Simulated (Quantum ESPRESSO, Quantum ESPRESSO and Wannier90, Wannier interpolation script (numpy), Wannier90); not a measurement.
# Rh: intrinsic spin Hall effect

Aim: the intrinsic spin Hall conductivity of Rh and its change with filling.

Method: PBE, plane waves, spinors with spin–orbit coupling; Wannier interpolation, in Quantum ESPRESSO and Wannier90.

The database entry behind the starting cell differs from later determinations by our own check (an axis about 0.2 % short against later determinations), so it need not match the best structure at ambient conditions.

### Step 1. The starting structure

Symmetry: Fm-3m, No. 225, cubic system. The conventional cell has a = 3.796 Å, b = 3.796 Å, c = 3.796 Å, α = 90.00°, β = 90.00°, γ = 90.00°. Nearest to Rh lie 12 Rh at 2.68 Å.

The cell is taken from the Crystallography Open Database. 

### Step 2. SCF on spinors

Without spin–orbit coupling the spin Hall conductivity of a non-magnetic crystal vanishes, so the run uses two-component states. It also sets the energy scale for the windows of the Wannier step.

Input file scf.in:

```
&control
  calculation = 'scf', prefix = 'w', outdir = './tmp', pseudo_dir = './pseudo'
/
&system
  ibrav = 0, nat = 1, ntyp = 1
  ecutwfc = 75
  occupations = 'smearing', smearing = 'fd', degauss = 0.003675
  nbnd = 29
  noncolin = .true., lspinorb = .true.
/
&electrons
  conv_thr = 1e-09, mixing_beta = 0.4, mixing_mode = 'plain', electron_maxstep = 100
/
CELL_PARAMETERS angstrom
 0.00000000 1.89785000 1.89785000
 1.89785000 0.00000000 1.89785000
 1.89785000 1.89785000 0.00000000
ATOMIC_SPECIES
 Rh 1.0 Rh.upf
ATOMIC_POSITIONS crystal
 Rh 0.00000000 0.00000000 0.00000000
K_POINTS automatic
 9 9 9 0 0 0
```

Launch:

```console
$ OMP_NUM_THREADS=1 mpirun -n 4 pw.x -nk 4 -in scf.in > scf.out
```

The program printed:

```text
[excerpt: banner, timings and solver notes left out]
Program PWSCF v.7.5 starts
     bravais-lattice index     =            0
     lattice parameter (alat)  =       5.0720  a.u.
     unit-cell volume          =      92.2597 (a.u.)^3
     number of atoms/cell      =            1
     number of atomic types    =            1
     number of electrons       =        17.00
     number of Kohn-Sham states=           29
     kinetic-energy cutoff     =      75.0000  Ry
     charge density cutoff     =     300.0000  Ry
     scf convergence threshold =      1.0E-09
     mixing beta               =       0.4000
     number of iterations used =            8  plain     mixing
     Exchange-correlation= PBE
                           (   1   4   3   4   0   0   0)
     Non magnetic calculation with spin-orbit
     celldm(1)=   5.071959  celldm(2)=   0.000000  celldm(3)=   0.000000
     celldm(4)=   0.000000  celldm(5)=   0.000000  celldm(6)=   0.000000
     crystal axes: (cart. coord. in units of alat)
               a(1) = (   0.000000   0.707107   0.707107 )
               a(2) = (   0.707107   0.000000   0.707107 )
               a(3) = (   0.707107   0.707107   0.000000 )
     reciprocal axes: (cart. coord. in units 2 pi/alat)
               b(1) = ( -0.707107  0.707107  0.707107 )
               b(2) = (  0.707107 -0.707107  0.707107 )
               b(3) = (  0.707107  0.707107 -0.707107 )
     PseudoPot. # 1 for Rh read from file:
     ./pseudo/Rh.upf
     Pseudo is Norm-conserving + core correction, Zval = 17.0
     Generated using ONCVPSP code by D. R. Hamann
     atomic species   valence    mass     pseudopotential
     Rh               17.00     1.00000     Rh( 1.00)
     48 Sym. Ops., with inversion, found
   Cartesian axes
     site n.     atom                  positions (alat units)
         1        Rh     tau(   1) = (   0.0000000   0.0000000   0.0000000  )
     number of k points=    35  Fermi-Dirac smearing, width (Ry)=  0.0037
                       cart. coord. in units 2pi/alat
        k(    1) = (   0.0000000   0.0000000   0.0000000), wk =   0.0013717
        k(    2) = (   0.0785674   0.0785674  -0.0785674), wk =   0.0109739
        k(    3) = (   0.1571348   0.1571348  -0.1571348), wk =   0.0109739
        k(    4) = (   0.2357023   0.2357023  -0.2357023), wk =   0.0109739
        k(    5) = (   0.3142697   0.3142697  -0.3142697), wk =   0.0109739
        k(    6) = (   0.1571348   0.0000000  -0.0000000), wk =   0.0082305
        k(    7) = (   0.2357023   0.0785674  -0.0785674), wk =   0.0329218
        k(    8) = (   0.3142697   0.1571348  -0.1571348), wk =   0.0329218
[... cut ...]
    23.1852  23.1852  29.8420  29.8420  31.7940  31.7940  36.4309  36.4309
    39.0662  39.0662  45.1775  45.1775  49.8948
          k =-0.0000-0.3143 0.4714 (  1019 PWs)   bands (ev):
   -55.9121 -55.9121 -26.5654 -26.5654 -22.7873 -22.7873 -22.5376 -22.5376
    18.5856  18.5856  18.7262  18.7262  18.8076  18.8076  21.5078  21.5078
    22.4624  22.4624  27.2536  27.2536  35.5314  35.5314  35.7171  35.7171
    40.4527  40.4527  46.2406  46.2406  47.9178
          k =-0.0786-0.5500 0.7071 (  1017 PWs)   bands (ev):
   -55.8937 -55.8937 -26.6059 -26.6059 -22.8378 -22.8378 -22.5870 -22.5870
    16.9973  16.9973  17.3338  17.3338  21.5299  21.5299  22.8056  22.8056
    23.6561  23.6561  27.7729  27.7729  35.3253  35.3253  35.8292  35.8292
    36.3893  36.3893  46.3815  46.3816  48.1130
          k =-0.0000-0.4714 0.6285 (  1008 PWs)   bands (ev):
   -55.8905 -55.8905 -26.6111 -26.6111 -22.8277 -22.8277 -22.6194 -22.6194
    17.3705  17.3705  17.9435  17.9435  20.5109  20.5109  22.1049  22.1049
    23.6421  23.6421  30.5028  30.5028  32.6903  32.6903  34.9113  34.9113
    37.1885  37.1885  46.0947  46.0947  51.2778
          k =-0.0786-0.3928 0.7071 (  1022 PWs)   bands (ev):
   -55.8922 -55.8922 -26.6072 -26.6072 -22.8098 -22.8098 -22.6322 -22.6322
    17.8148  17.8148  18.5806  18.5806  19.3658  19.3658  21.7348  21.7348
    23.6421  23.6421  30.5809  30.5809  33.5694  33.5694  34.7197  34.7197
    36.4559  36.4559  48.1499  48.1499  48.5635
     the Fermi energy is    22.7923 ev
!    total energy              =    -234.56124227 Ry
     estimated scf accuracy    <          5.5E-10 Ry
     smearing contrib. (-TS)   =      -0.00059025 Ry
     internal energy E=F+TS    =    -234.56065202 Ry
     The total energy is F=E-TS. E is the sum of the following terms:
     one-electron contribution =     -49.56277098 Ry
     hartree contribution      =      37.59354971 Ry
     xc contribution           =     -37.86315727 Ry
     ewald contribution        =    -184.72827348 Ry
     convergence has been achieved in   8 iterations
     XML data file, charge density, pseudopotentials, collected wavefunctions
     Called by init_run:
     Called by electrons:
     Called by c_bands:
     Called by *egterg:
     Called by h_psi:
                                        0.00s GPU  (     307 calls)
     General routines
     Parallel routines
=------------------------------------------------------------------------------=
   JOB DONE.
=------------------------------------------------------------------------------=
=------------------------------------------------------------------------------=
   JOB DONE.
=------------------------------------------------------------------------------=
```

Run time: 14 s. Hardware: 4 MPI ranks of Arm Neoverse N1, shared host.

This step gave:

* Fermi energy: 22.79 eV

The run, held to time reversal, converged; its Fermi energy lies at 22.79 eV on this program's zero.

### Step 3. States along a path

A path that lies mostly off the mesh serves as the test of the interpolation.

Input file bands.in:

```
&control
  calculation = 'bands', prefix = 'w', outdir = './tmp', pseudo_dir = './pseudo', verbosity = 'low'
/
&system
  ibrav = 0, nat = 1, ntyp = 1
  ecutwfc = 75
  occupations = 'smearing', smearing = 'fd', degauss = 0.003675
  nbnd = 29
  noncolin = .true., lspinorb = .true.
/
&electrons
  conv_thr = 1e-09, mixing_beta = 0.4, mixing_mode = 'plain', electron_maxstep = 100, diago_full_acc = .true.
/
CELL_PARAMETERS angstrom
 0.00000000 1.89785000 1.89785000
 1.89785000 0.00000000 1.89785000
 1.89785000 1.89785000 0.00000000
ATOMIC_SPECIES
 Rh 1.0 Rh.upf
ATOMIC_POSITIONS crystal
 Rh 0.00000000 0.00000000 0.00000000
K_POINTS crystal_b
6
 0.00000000 0.00000000 0.00000000 10
 0.50000000 0.00000000 0.50000000 10
 0.62500000 0.25000000 0.62500000 10
 0.37500000 0.37500000 0.75000000 10
 0.00000000 0.00000000 0.00000000 10
 0.50000000 0.50000000 0.50000000 10
```

Launch:

```console
$ OMP_NUM_THREADS=1 mpirun -n 4 pw.x -nk 4 -in bands.in > bands.out
```

The program printed:

```text
[excerpt: banner, timings and solver notes left out]
[banner, memory and clock lines left out]
     bravais-lattice index     =            0
     lattice parameter (alat)  =       5.0720  a.u.
     unit-cell volume          =      92.2597 (a.u.)^3
     number of atoms/cell      =            1
     number of atomic types    =            1
     number of electrons       =        17.00
     number of Kohn-Sham states=           29
     kinetic-energy cutoff     =      75.0000  Ry
     charge density cutoff     =     300.0000  Ry
     Exchange-correlation= PBE
[...]
23.2791  23.2791  23.4218  23.4218  32.0338  32.0338  38.5970  38.5970
    44.3181  44.3181  44.7053  44.7053  51.2800
          k = 0.3536 0.3536 0.3536 (  1008 PWs)   bands (ev):
   -55.9279 -55.9279 -26.5451 -26.5451 -22.8296 -22.8296 -22.3842 -22.3842
    16.6685  16.6685  19.5058  19.5058  19.7878  19.7878  23.3384  23.3384
    23.5090  23.5090  23.5516  23.5516  31.5518  31.5518  38.4812  38.4812
    44.0944  44.0944  44.4826  44.4826  51.4665
     XML data file, pseudopotentials, collected wavefunctions
                                        0.00s GPU  (     439 calls)
                                        0.00s GPU  (     439 calls)
```

The job ended after 14 s (4 MPI ranks).

### Step 4. States on the Wannier mesh

This interface needs every point of a uniform mesh, without symmetry, and many empty states for the outer window.

Input file nscf.in:

```
&control
  calculation = 'nscf', prefix = 'w', outdir = './tmp', pseudo_dir = './pseudo', verbosity = 'low'
/
&system
  ibrav = 0, nat = 1, ntyp = 1
  ecutwfc = 75
  occupations = 'smearing', smearing = 'fd', degauss = 0.003675
  nbnd = 46
  noncolin = .true., lspinorb = .true.
  nosym = .true., noinv = .true.
/
&electrons
  conv_thr = 1e-09, mixing_beta = 0.4, mixing_mode = 'plain', electron_maxstep = 100, diago_full_acc = .true.
/
CELL_PARAMETERS angstrom
 0.00000000 1.89785000 1.89785000
 1.89785000 0.00000000 1.89785000
 1.89785000 1.89785000 0.00000000
ATOMIC_SPECIES
 Rh 1.0 Rh.upf
ATOMIC_POSITIONS crystal
 Rh 0.00000000 0.00000000 0.00000000
K_POINTS crystal
216
 0.0000000000 0.0000000000 0.0000000000 0.00462963
 0.0000000000 0.0000000000 0.1666666667 0.00462963
 0.0000000000 0.0000000000 0.3333333333 0.00462963
 ... (the rest of the uniform mesh)
```

Launch:

```console
$ OMP_NUM_THREADS=1 mpirun -n 4 pw.x -nk 4 -in nscf.in > nscf.out
```

The program printed:

```text
[excerpt: banner, timings and solver notes left out]
[banner, memory and clock lines left out]
     bravais-lattice index     =            0
     lattice parameter (alat)  =       5.0720  a.u.
     unit-cell volume          =      92.2597 (a.u.)^3
     number of atoms/cell      =            1
     number of atomic types    =            1
     number of electrons       =        17.00
     number of Kohn-Sham states=           46
     kinetic-energy cutoff     =      75.0000  Ry
     charge density cutoff     =     300.0000  Ry
[...]
Dense  grid:     7991 G-vectors     FFT dimensions: (  27,  27,  27)
     The potential is recalculated from file :
     ./tmp/w.save/charge-density
     Starting wfcs are   20 randomized atomic wfcs +   26 random wfcs
     Band Structure Calculation
     End of band structure calculation
     Number of k-points >= 100: set verbosity='high' to print the bands.
     the Fermi energy is    22.6702 ev
     (compare with:    22.7923 eV, computed in scf)
     XML data file, pseudopotentials, collected wavefunctions
                                        0.00s GPU  (    1710 calls)
                                        0.00s GPU  (    1710 calls)
```

It took 1.8 min on 4 MPI ranks; 7.2 min of CPU time.

### Step 5. The interface to Wannier90

Overlaps between neighbouring points give spreads and the position operator; the spin matrices serve the spin current.

Input file pw2wan.in:

```
&inputpp
  outdir = './tmp', prefix = 'w', seedname = 'w'
  write_mmn = .true., write_amn = .true., write_spn = .true., spn_formatted = .true.
/
```

Launch:

```console
$ OMP_NUM_THREADS=1 mpirun -n 4 pw2wannier90.x -in pw2wan.in > pw2wannier90.out
```

The program printed:

```text
[excerpt: banner, timings and solver notes left out]
[banner, memory and clock lines left out]
     Reading nscf_save data
     ./tmp/w.save/
     IMPORTANT: XC functional enforced from input :
     Exchange-correlation= PBE
                           (   1   4   3   4   0   0   0)
     Any further DFT definition will be discarded
     Please, verify this is what you really want
     Reading collected, re-writing distributed wavefunctions
      Spin CASE ( non-collinear )
  Wannier mode is: standalone
  -----------------
  *** Reading nnkp
  -----------------
[...]
0.000000    0.000000    0.000000  1  1  1    1.000000
[... cut ...]
  *** Compute  A projections
  Number of local k points =      216
  AMN calculated
  ---------------
  *** Compute  M
  ---------------
  Number of local k points =      216
  MMN calculated
  ------------------
  *** Compute  Spin
  ------------------
  Number of local k points =      216
  SPIN calculated
  *** Orbital terms are not computed
  *** SHC terms are not computed
  ----------------
  *** Write bands
  ----------------
  *** Plot info is not printed
  *** Parity info is not printed
  ------------
  *** Stop pp
  ------------
     Internal routines:
     Internal routines:
```

Run time: 31 s. Hardware: 4 MPI ranks.

### Step 6. Wannier90

Wannier90 first disentangles the subspace, then fixes the gauge.

Input file w.win:

```
num_wann = 18
num_bands = 38
exclude_bands = 1-8
dis_win_max = 65.16
dis_froz_max = 25.79
dis_num_iter = 200
dis_conv_tol = 1e-7
dis_mix_ratio = 0.8
num_iter = 200
conv_tol = 1e-6
conv_window = 4
num_print_cycles = 50
guiding_centres = true
spinors = true
spn_formatted = true
write_u_matrices = true
begin projections
f=0.000000,0.000000,0.000000:s;p;d
end projections
begin unit_cell_cart
ang
 0.00000000 1.89785000 1.89785000
 1.89785000 0.00000000 1.89785000
 1.89785000 1.89785000 0.00000000
end unit_cell_cart
begin atoms_frac
Rh 0.00000000 0.00000000 0.00000000
end atoms_frac
mp_grid = 6 6 6
begin kpoints
 0.0000000000 0.0000000000 0.0000000000
 0.0000000000 0.0000000000 0.1666666667
 0.0000000000 0.0000000000 0.3333333333
 ... (the rest of the uniform mesh)
end kpoints
```

Launch:

```console
$ OMP_NUM_THREADS=1 mpirun -n 4 wannier90.x w > wannier90.out
```

The program printed:

```text
[excerpt: banners, tables of k-points and intermediate centres left out]
                                    SYSTEM
                                    ------
                              Lattice Vectors (Ang)
                    a_1     0.000000   1.897850   1.897850
                    a_2     1.897850   0.000000   1.897850
                    a_3     1.897850   1.897850   0.000000
                   Unit Cell Volume:      13.67148  (Ang^3)
                        Reciprocal-Space Vectors (Ang^-1)
                    b_1    -1.655343   1.655343   1.655343
                    b_2     1.655343  -1.655343   1.655343
                    b_3     1.655343   1.655343  -1.655343
 *----------------------------------------------------------------------------*
 |   Site       Fractional Coordinate          Cartesian Coordinate (Ang)     |
 +----------------------------------------------------------------------------+
 | rh   1   0.00000   0.00000   0.00000   |    0.00000   0.00000   0.00000    |
 *----------------------------------------------------------------------------*
                                ------------
                                K-POINT GRID
                                ------------
             Grid size =  6 x  6 x  6      Total points =  216
 *---------------------------------- MAIN ------------------------------------*
 |  Number of Wannier Functions               :                18             |
 |  Number of Objective Wannier Functions     :                18             |
 |  Number of input Bloch states              :                38             |
 |  Output verbosity (1=low, 5=high)          :                 1             |
[... cut ...]
[... further iterations ...]
             <<<      Delta < 1.000E-07  over  3 iterations     >>>
             <<< Disentanglement convergence criteria satisfied >>>
        Final Omega_I    14.15919633 (Ang^2)
 +----------------------------------------------------------------------------+
 Writing checkpoint file w.chk... done
 *------------------------------- WANNIERISE ---------------------------------*
[... further iterations ...]
 +--------------------------------------------------------------------+<-- CONV
 Initial State
      0     0.250E+02     0.0000000000       24.9570055026       2.08  <-- CONV
      1    -0.180E+01     0.3871932783       23.1615486533       2.12  <-- CONV
             <<<     Delta < 1.000E-06  over  4 iterations     >>>
             <<< Wannierisation convergence criteria satisfied >>>
 Final State
  WF centre and spread    1  (  0.000000,  0.000000, -0.000000 )     1.70418701
  WF centre and spread    2  (  0.000000,  0.000000,  0.000000 )     1.70418701
  WF centre and spread    3  ( -0.000000, -0.000000,  0.000000 )     2.10092840
  WF centre and spread    4  (  0.000000,  0.000000, -0.000000 )     2.10092840
  WF centre and spread    5  ( -0.000000,  0.000000,  0.000000 )     2.10097842
  WF centre and spread    6  ( -0.000000, -0.000000,  0.000000 )     2.10097842
  WF centre and spread    7  (  0.000000, -0.000000, -0.000000 )     2.10097842
  WF centre and spread    8  (  0.000000, -0.000000, -0.000000 )     2.10097842
  WF centre and spread    9  (  0.000000,  0.000000, -0.000000 )     0.71090957
  WF centre and spread   10  (  0.000000,  0.000000,  0.000000 )     0.71090957
  WF centre and spread   11  ( -0.000000, -0.000000,  0.000000 )     0.70346389
  WF centre and spread   12  ( -0.000000,  0.000000, -0.000000 )     0.70346389
  WF centre and spread   13  (  0.000000,  0.000000,  0.000000 )     0.70346389
  WF centre and spread   14  (  0.000000, -0.000000,  0.000000 )     0.70346389
  WF centre and spread   15  (  0.000000,  0.000000, -0.000000 )     0.71090915
  WF centre and spread   16  (  0.000000,  0.000000, -0.000000 )     0.71090915
  WF centre and spread   17  ( -0.000000, -0.000000, -0.000000 )     0.70346409
  WF centre and spread   18  ( -0.000000,  0.000000,  0.000000 )     0.70346409
  Sum of centres and spreads ( -0.000000, -0.000000, -0.000000 )    23.07856566
         Spreads (Ang^2)       Omega I      =    14.159196332
        ================       Omega D      =     0.000830842
                               Omega OD     =     8.918538481
    Final Spread (Ang^2)       Omega Total  =    23.078565655
 Writing checkpoint file w.chk... done
 *---------------------------------------------------------------------------*
 |                               PLOTTING                                    |
 *---------------------------------------------------------------------------*
 *===========================================================================*
 *===========================================================================*
 All done: wannier90 exiting
```

Read from the output:

```yaml
gauge_invariant_spread: 14.16 Å²
diagonal_spread: 8.31e-4 Å²
off_diagonal_spread: 8.919 Å²
total_spread: 23.08 Å²
```

(Continued in part 2 of 2.)

[Logs and program files are shortened in this print: banners, set-up blocks, solver, clock and traceback lines can be left out without a mark of their own.]

[Logs are printed without paths, hosts, clocks, repeated set-up lines and the standing remarks that a program may print on its own settings, such as how far it seeks lower states.]

[Hosts, paths, dates, database ids (printed as entryN), source tags and the programs' standing remarks are cut or masked in the printed files.]

[Where a cell is said to come from a database of computed structures, the database is the Materials Project.]

[Lattice constants of own cells that a recipe calls measured were typed without a cited source.]
